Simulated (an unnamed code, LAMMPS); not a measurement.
**Relaxing water on AlN(10-10), from a frame at 360 K (216 atoms)**

How does water on AlN(10-10), from a frame at 360 K (216 atoms) relax, and what do bonds, charges and levels look like afterwards?

Method: Kohn-Sham DFT, PBE+D3(BJ), PAW (set soft_2), plane waves, in the unnamed code.

Most raw output is cut from this account.

### 1. The structure

The cell holds 216 atoms: 48 N, 48 Al, 40 O and 80 H. Cell: a = 9.336 Å, b = 9.964 Å, c = 24.485 Å, α = 90.0°, β = 90.0°, γ = 90.0°. It derives from AlN (AlN(10-10), 4 layers, 3 x 2 surface cells, a = 3.112 A, c = 4.982 A). 40 H2O placed at random, at 0.997 g/cm³, on a fixed slab of AlN(10-10), 4 layers, 3 x 2 surface cells, a = 3.112 Å, c = 4.982 Å, filling the gap to the slab's periodic image; overlaps pushed apart, then 10 ps at 400 K with SPC/E water (Berendsen, Grigera and Straatsma, J. Phys. Chem. 91, 6269 (1987)); UFF radii (Rappe et al., J. Am. Chem. Soc. 114, 10024 (1992)) and scaled formal charges on the fixed solid. Snapshot after 20 ps at 360 K and fixed volume. Regions: solid, 96 atoms (48 N and 48 Al); liquid, 120 atoms (40 O and 80 H).

Limits known from the start: The network of contacts between molecules at the start is that of the classical potential that made the cell. Sampling is at Γ alone, for a cell whose shortest periodic width is 9 Å.

### 2. How the cell was made

A classical potential supplies the starting structure, since it reaches far longer times than DFT.

This step: classical MD, SPC/E water (Berendsen, Grigera and Straatsma, J. Phys. Chem. 91, 6269 (1987)); UFF radii (Rappe et al., J. Am. Chem. Soc. 114, 10024 (1992)) and scaled formal charges on the fixed solid (LAMMPS 22 Jul 2025 - Update 4).

Input file in.lmp:

```
# water on AlN(10-10)
units real
atom_style full
boundary p p p
bond_style harmonic
angle_style harmonic
dihedral_style opls
improper_style harmonic
special_bonds lj 0 0 0.5 coul 0 0 0.75
read_data data.lmp
group solid id <= 96
group liq subtract all solid
fix hold solid setforce 0 0 0
neigh_modify exclude group solid solid
neigh_modify delay 0 every 1 check yes one 4000
comm_modify cutoff 12.0
timestep 0.5
thermo_style custom step time temp pe press density
compute tl liq temp
thermo_modify temp tl
thermo_modify norm yes
# push overlapping molecules apart
pair_style soft 2.6
pair_coeff * * 0.0
variable a equal ramp(1,60)
fix ad all adapt 1 pair soft a * * v_a
velocity liq create 400 410671 mom yes dist gaussian
fix lim liq nve/limit 0.03
fix lan liq langevin 400 400 50 410672 zero yes
thermo 1000
run 3000 post no
unfix ad
pair_style lj/cut/coul/long 8.4
pair_modify mix arithmetic
# [... 23 lines left out ...]
compute msd liq msd com yes
thermo 5000
fix md liq nvt temp 360 360 100
run 20000 post no
print "== T360: mean square displacement over the hold $(c_msd[4]:%.2f) A^2"
unfix md
uncompute msd
write_dump all custom T360.dump id type xs ys zs modify sort id
```

The run is started by

```
$ lmp -in in.lmp -log none -nocite
```

The input also reads data.lmp (atoms, bonds and types; not printed here).

### 3. Single point at the start

A single point comes first, to see the forces before anything moves.

Input file input.yaml:

```yaml
crystal:
  lattice:
    - [9.336, 0.0, 0.0]
    - [0.0, 9.964, 0.0]
    - [0.0, 0.0, 24.48547]
  atoms:
    - { symbol: "N", position: [0.18333, 0.05997, 0.14676] }
    - { symbol: Al, position: [0.18333, 0.25, 0.14676] }
    - { symbol: Al, position: [0.18333, 0.0, 0.0] }
    - { symbol: "N", position: [0.18333, 0.30997, 0.0] }
    - { symbol: "N", position: [0.01667, 0.05997, 0.03669] }
    - { symbol: Al, position: [0.01667, 0.25, 0.03669] }
    - { symbol: Al, position: [0.01667, 0.0, 0.11007] }
    - { symbol: "N", position: [0.01667, 0.30997, 0.11007] }
    - { symbol: "N", position: [0.18333, 0.05997, 0.3669] }
    - { symbol: Al, position: [0.18333, 0.25, 0.3669] }
    - { symbol: Al, position: [0.18333, 0.0, 0.22014] }
    - { symbol: "N", position: [0.18333, 0.30997, 0.22014] }
    - { symbol: "N", position: [0.01667, 0.05997, 0.25683] }
    - { symbol: Al, position: [0.01667, 0.25, 0.25683] }
    - { symbol: Al, position: [0.01667, 0.0, 0.3302] }
    - { symbol: "N", position: [0.01667, 0.30997, 0.3302] }
    - { symbol: "N", position: [0.18333, 0.55997, 0.14676] }
    - { symbol: Al, position: [0.18333, 0.75, 0.14676] }
    - { symbol: Al, position: [0.18333, 0.5, 0.0] }
    - { symbol: "N", position: [0.18333, 0.80997, 0.0] }
    - { symbol: "N", position: [0.01667, 0.55997, 0.03669] }
    - { symbol: Al, position: [0.01667, 0.75, 0.03669] }
    - { symbol: Al, position: [0.01667, 0.5, 0.11007] }
    - { symbol: "N", position: [0.01667, 0.80997, 0.11007] }
    - { symbol: "N", position: [0.18333, 0.55997, 0.3669] }
    - { symbol: Al, position: [0.18333, 0.75, 0.3669] }
    - { symbol: Al, position: [0.18333, 0.5, 0.22014] }
    - { symbol: "N", position: [0.18333, 0.80997, 0.22014] }
    - { symbol: "N", position: [0.01667, 0.55997, 0.25683] }
    - { symbol: Al, position: [0.01667, 0.75, 0.25683] }
    - { symbol: Al, position: [0.01667, 0.5, 0.3302] }
    - { symbol: "N", position: [0.01667, 0.80997, 0.3302] }
    [... 178 atom lines left out ...]
    - { symbol: O, position: [0.74204, 0.02255, 0.47279] }
    - { symbol: H, position: [0.79076, 0.02477, 0.43643] }
    - { symbol: H, position: [0.71425, 0.11575, 0.48361] }
    - { symbol: O, position: [0.40189, 0.04685, 0.8782] }
    - { symbol: H, position: [0.39574, 0.0827, 0.84012] }
    - { symbol: H, position: [0.39505, 0.94672, 0.87735] }
kpoints:
  mp_grid: { grid: [1, 1, 1] }
hamiltonian:
  xc: pbe
  dispersion: d3bj
scf:
  occupations: { method: fixed }
output:
  forces: true
  stress: true
  populations: intrinsic
  dos:
    method: { smearing: { sigma: 0.15 } }
    de: 0.1
    projected: { site_lists: { Al: [Al], H: [H], "N": ["N"], O: [O] } }
  eigenvalues: true
```

The run is started by

```
$ dft run input.yaml --threads 4 --pin off --max-ram 8192MiB --backend cpu --events-out ev --progress --plain --runs-dir out
```

The job ended after 53 s (4 threads of Arm Neoverse V2, shared host; peak memory 3.5 GiB).

Numbers from this run:

| Item | Value |
| --- | --- |
| free energy | -68342.9493 eV |
| free energy per atom | -316.4025 eV/atom |
| SCF cycles | 11 |
| pressure | -2.616 GPa |
| r.m.s. force component | 0.6445 eV/Å |
| longest force | 2.691 eV/Å |
| Fermi energy | 2.814 eV |
| gap (highest filled to lowest empty level) | 1.363 eV |

The r.m.s. force component of 0.64 eV/Å and the pressure of -2.6 GPa set the starting point.

Neighbours are counted within 1.21 Å (H-O), 2.27 Å (Al-N).

Length of the force by element and coordination:

```
element  coordination  atoms  mean length of the force (eV/Å)  spread  least  most
     Al           all     48                             1.23   0.890  0.272  2.69
     Al             3     12                             2.32   0.280   1.64  2.69
     Al             4     36                            0.868   0.711  0.272  2.17
      H           all     80                            0.930   0.292  0.136  1.55
      N           all     48                            0.824   0.384  0.266  1.45
      N             3     12                             1.03   0.161  0.799  1.32
      N             4     36                            0.757   0.412  0.266  1.45
      O           all     40                            0.876   0.549  0.206  2.19
```

### 4. Relaxation

With the cell held, the atoms are moved downhill towards a nearby minimum.

input.yaml, the sections that differ from step 3:

```yaml
output:
  forces: true
relax:
  f_tol: 0.03
  max_steps: 200
# crystal, kpoints, hamiltonian, scf: as in step 3
```

Elapsed: 29 min, on 4 threads; peak memory 3.1 GiB; 1.8 h of CPU time.

The steps of the relaxation (22 of 87):

```
step  energy less that of the first step (eV)  largest force component (eV/Å)
   1                                   0.0000                          2.1412
   5                                 -11.4542                          0.5383
   9                                 -13.8722                          0.8060
  13                                 -15.5838                          2.8577
  17                                 -18.1529                          1.0917
  21                                 -20.2530                          1.3741
  26                                 -21.4971                          0.5678
  30                                 -22.2782                          0.7887
  34                                 -24.1380                          1.1711
  38                                 -27.0681                          1.4212
  42                                 -28.2072                          0.5625
  46                                 -28.7655                          0.3530
  50                                 -29.9824                          1.3854
  54                                 -31.9009                          1.0470
  58                                 -33.9736                          0.6746
  62                                 -34.5480                          0.6656
  67                                 -34.9143                          0.9563
  71                                 -35.1052                          0.0634
  75                                 -35.1416                          0.1673
  79                                 -35.2105                          0.6310
  83                                 -35.3042                          0.1009
  87                                 -35.3118                          0.0227
```

Relaxation steps 73, 83, 85 were tried and not accepted.

The atoms that moved most (Å):

```
atom      dx      dy      dz  length
H141   1.054   3.095  -1.895   3.779
O196  -0.404  -3.200   0.029   3.226
H176  -1.025   1.698   2.368   3.089
H171   0.723  -1.606   2.422   2.995
H173  -2.048  -1.700  -1.064   2.867
H137   0.436  -2.694   0.797   2.843
H198  -0.220  -2.715   0.186   2.731
H197  -0.224  -2.494  -0.181   2.511
```

The relaxation changed the energy by -163 meV/atom, and atoms moved by 1.2 Å r.m.s., 3.8 Å at most.

### 5. Structure statistics after relaxation

Bonds before and after, by the cutoffs listed below:

```
pair  bonds before  bonds after  mean before (Å)  mean after (Å)  spread before (Å)  spread after (Å)
 H-O            80           72            1.000           0.996              0.000             0.019
Al-N           180          180            1.893           1.890              0.000             0.021
```

Density 1.96 g/cm³, 10.55 Å³ an atom.

g(r), total and by pair (bins of 0.2 Å):

```
r (Å)  total   H-H  H-Al   H-N    H-O  Al-Al   Al-N
 0.90   2.00  0.00  0.00  0.00  14.60   0.00   0.00
 1.10   1.14  0.00  0.00  1.79   6.15   0.00   0.00
 1.30   0.00  0.00  0.00  0.00   0.00   0.00   0.00
 1.50   0.43  2.54  0.00  0.00   0.61   0.00   0.00
 1.70   0.56  1.03  0.00  0.08   2.42   0.00   0.12
 1.90   2.37  0.31  0.00  0.13   1.94   0.00  19.75
 2.10   0.27  1.40  0.05  0.00   0.52   0.00   0.00
 2.30   0.50  2.83  0.35  0.00   0.43   0.00   0.00
 2.50   0.52  1.98  1.18  0.00   0.09   0.00   0.00
 2.70   0.39  0.93  0.26  0.09   0.39   0.00   0.00
 2.90   0.62  0.81  0.35  0.31   1.09   1.07   0.05
 3.10   2.83  1.05  0.10  0.46   1.99  19.65   1.83
 3.30   0.71  0.99  0.22  0.66   2.48   0.08   0.11
 3.50   0.79  1.61  0.17  0.36   1.97   0.00   1.29
 3.70   1.56  1.77  0.18  0.64   1.45   0.00   9.03
 3.90   0.65  1.62  0.42  0.70   1.23   0.00   0.00
 4.10   0.56  1.33  0.35  0.17   1.36   0.00   0.00
 4.30   1.45  1.50  0.52  0.28   1.38   3.61   4.00
 4.50   0.85  1.78  0.55  0.26   1.38   0.84   0.92
 4.70   1.16  1.41  0.54  0.19   1.46   0.04   5.00
 4.90   0.84  1.45  0.46  0.27   1.50   1.25   1.03
 5.10   0.67  1.37  0.41  0.34   1.68   0.22   0.00
 5.30   1.39  1.23  0.50  0.54   1.44   7.08   0.00
 5.50   0.83  1.46  0.58  0.55   1.44   1.44   0.06
 5.70   1.06  1.34  0.32  0.68   1.33   0.36   3.62
 5.90   1.35  1.43  0.42  0.72   1.31   5.05   1.47
 6.10   0.83  1.40  0.43  0.68   1.27   0.60   0.94
 6.30   0.93  1.26  0.58  0.72   1.09   1.41   1.17
```

Bonds by pair of elements; cutoffs follow the first minimum of g(r), held within bounds set by covalent radii, and pairs that aren't listed don't count as bonded:

```
pair A-B  cutoff (Å)  bonds  mean length (Å)  spread (Å)  shortest (Å)  B about A  A about B
     H-N        1.27      8             1.03       0.002          1.02        0.1      0.167
     H-O        1.21     72            0.996       0.019         0.968        0.9        1.8
    Al-N        2.33    180             1.89       0.021          1.80       3.75       3.75
    Al-O        2.23     12             1.82       0.041          1.76       0.25        0.3
```

How many atoms have how many bonded neighbours:

```
element  mean   1   2  3   4
     Al     4   0   0  0  48
      H     1  80   0  0   0
      N  3.92   0   0  4  44
      O   2.1   0  36  4   0
```

Bond angles (no mean is given where the spread exceeds 20°):

```
  angle  count  mean (°)  spread (°)
 N-Al-N    252       109           2
Al-N-Al    252       110           2
 N-Al-O     36       110         5.7
  H-O-H     32       106         3.9
 Al-N-H     24       108           2
```

Hydrogen bonds between water molecules (O–O under 3.5 Å, H–O···O angle under 30°):

```
hydrogen bonds to other water  molecules
                            0          0
                            1          2
                            2          6
                            3         11
                            4         12
                            5          1
```

Bond length by coordination (bonds to H left out):

```
element  coordination  atoms  mean bond length (Å)
      N             3      4                  1.83
      N             4     44                  1.89
      O             2      8                  1.79
      O             3      4                  1.87
```

Rings of the network by King's shortest-path rule, up to 12 atoms, one path for each pair of neighbours; H, halogens, alkali and alkaline-earth atoms are left out, and the last column divides by all other atoms, bonded or not:

```
ring size (atoms)  rings  per network atom
                6    155              1.14
```

By these cutoffs all Al atoms have 4, all H atoms have 1, 92 % of N atoms have 4 and 90 % of O atoms have 2 bonded neighbours. The N-Al-N angle averages 109° with a spread of 2°. The 32 water molecules hold 3.12 hydrogen bonds each to other water on average, with a mean O–O distance of 2.80 Å. All rings counted have 6 atoms.

[end of part 1 of 2]

[Logs are printed without paths, hosts, clocks, repeated set-up lines and the standing remarks that a program may print on its own settings, such as how far it seeks lower states.]

[Hosts, paths, dates, database ids (printed as entryN), source tags and the programs' standing remarks are cut or masked in the printed files.]
